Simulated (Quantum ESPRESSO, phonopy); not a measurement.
# GaP: B_T against temperature, fitted and tested on a withheld row

System: GaP, 1 Ga and 1 P in the cell, space group F-43m. Cell as run: a = 3.886, b = 3.886, c = 3.886 Å, angles 60.0, 60.0, 60.0°, 2 atoms. From the study “Grüneisen parameters and expansion of GaP (F-43m)”.

Method: DFT PBE, scalar-relativistic, plane waves, GBRV ultrasoft pseudopotentials (Quantum ESPRESSO 7.5). Settings shared by all rows: cutoff 45 Ry. The q-mesh is coarse, and the expansion can converge slowly with it.

Phonopy-qha, vinet fit of F(V) at each temperature; no electronic free energy.

Results; the value marked ? is withheld:

```csv
temperature (K),B_T (GPa)
100,75.00
150,74.65
200,74.23
250,73.78
300,?
350,72.81
400,72.32
450,71.82
500,71.31
550,70.81
600,70.30
650,69.79
700,69.28
750,68.76
800,68.25
850,67.73
```

What B_T should the row at temperature = 300 K hold? Fit a suitable law to the other rows.

**Law.** Once most modes are excited, both the growth of the volume and the vibrations' own part of the curvature go almost in proportion to T, so B_T is close to a straight line. Only rows from 300 K up are used. In symbols, B_T = c0 + c1 τ, τ = T/100 K, with B_T in GPa.

**Fit.** Least squares on 11 rows: the means are 6 for τ and 70.2891 for the value; the sums about the means are Sxx = 27.5 and Sxy = -27.97. So c1 = Sxy/Sxx = -1.0171 and c0 = 70.2891 − c1 × 6 = 76.3916.

```csv
temperature (K),τ,computed,fit,computed − fit
350,3.5,72.81,72.832,-0.022
400,4,72.32,72.323,-0.003
450,4.5,71.82,71.815,0.005
500,5,71.31,71.306,0.004
550,5.5,70.81,70.798,0.012
600,6,70.30,70.289,0.011
650,6.5,69.79,69.780,0.010
700,7,69.28,69.272,0.008
750,7.5,68.76,68.763,-0.003
800,8,68.25,68.255,-0.005
850,8.5,67.73,67.746,-0.016
```

The modulus falls by 1.02 GPa for each 100 K, 1.4 % of its value at 300 K.

**Prediction.** At temperature = 300 K, τ = 3, so the law predicts 73.340 GPa. The computed value is 73.30 GPa, 0.040 below the prediction (0.1 % of it). The row lies beyond the fitted rows, so this is an extrapolation. The miss is 3.8 times the rms residual of the fit, 0.011.

Measured cost of this study's runs, whether or not they are used above (PBE, GaP, cutoff 45 Ry), on shared hosts:

| program | run | atoms | k-mesh | supercell | hardware | runs | wall time |
| --- | --- | --- | --- | --- | --- | --- | --- |
| Quantum ESPRESSO's pw.x | SCF | 2 | 6×6×6 | – | 8 MPI ranks of Arm Neoverse V1 | 1 | 2.5 s |
| Quantum ESPRESSO's pw.x | cell relaxation | 2 | 8×8×8 | – | 8 MPI ranks of Arm Neoverse V1 | 1 | 15 s |
| Quantum ESPRESSO's pw.x | SCF | 2 | 8×8×8 | – | 8 MPI ranks of Arm Neoverse V1 | 6 | 4 to 4.6 s each |
| Quantum ESPRESSO's ph.x | phonons by linear response | 2 | 8×8×8 | – | 8 MPI ranks of Arm Neoverse V1 | 6 | 67 to 70 s each |
| Quantum ESPRESSO's pw.x | SCF | 16 in the unit cell | 3×3×3 | 2×2×2 | 4 MPI ranks of Arm Neoverse V1 | 7 | 3.9 to 4.1 min each |

Each time is that of one step. Some steps read the files of earlier runs, which need not all be listed here.

[Logs are printed without paths, hosts, clocks, repeated set-up lines and the standing remarks that a program may print on its own settings, such as how far it seeks lower states.]

[Hosts, paths, dates, database ids (printed as entryN), source tags and the programs' standing remarks are cut or masked in the printed files.]

[A step with changed settings may run another functional than the one named; its input shows which.]

[Pressures of single members of a volume series are the stress at the run's cutoff; with an incomplete basis they can lie off −dE/dV of the same runs, and they are not shown converged.]
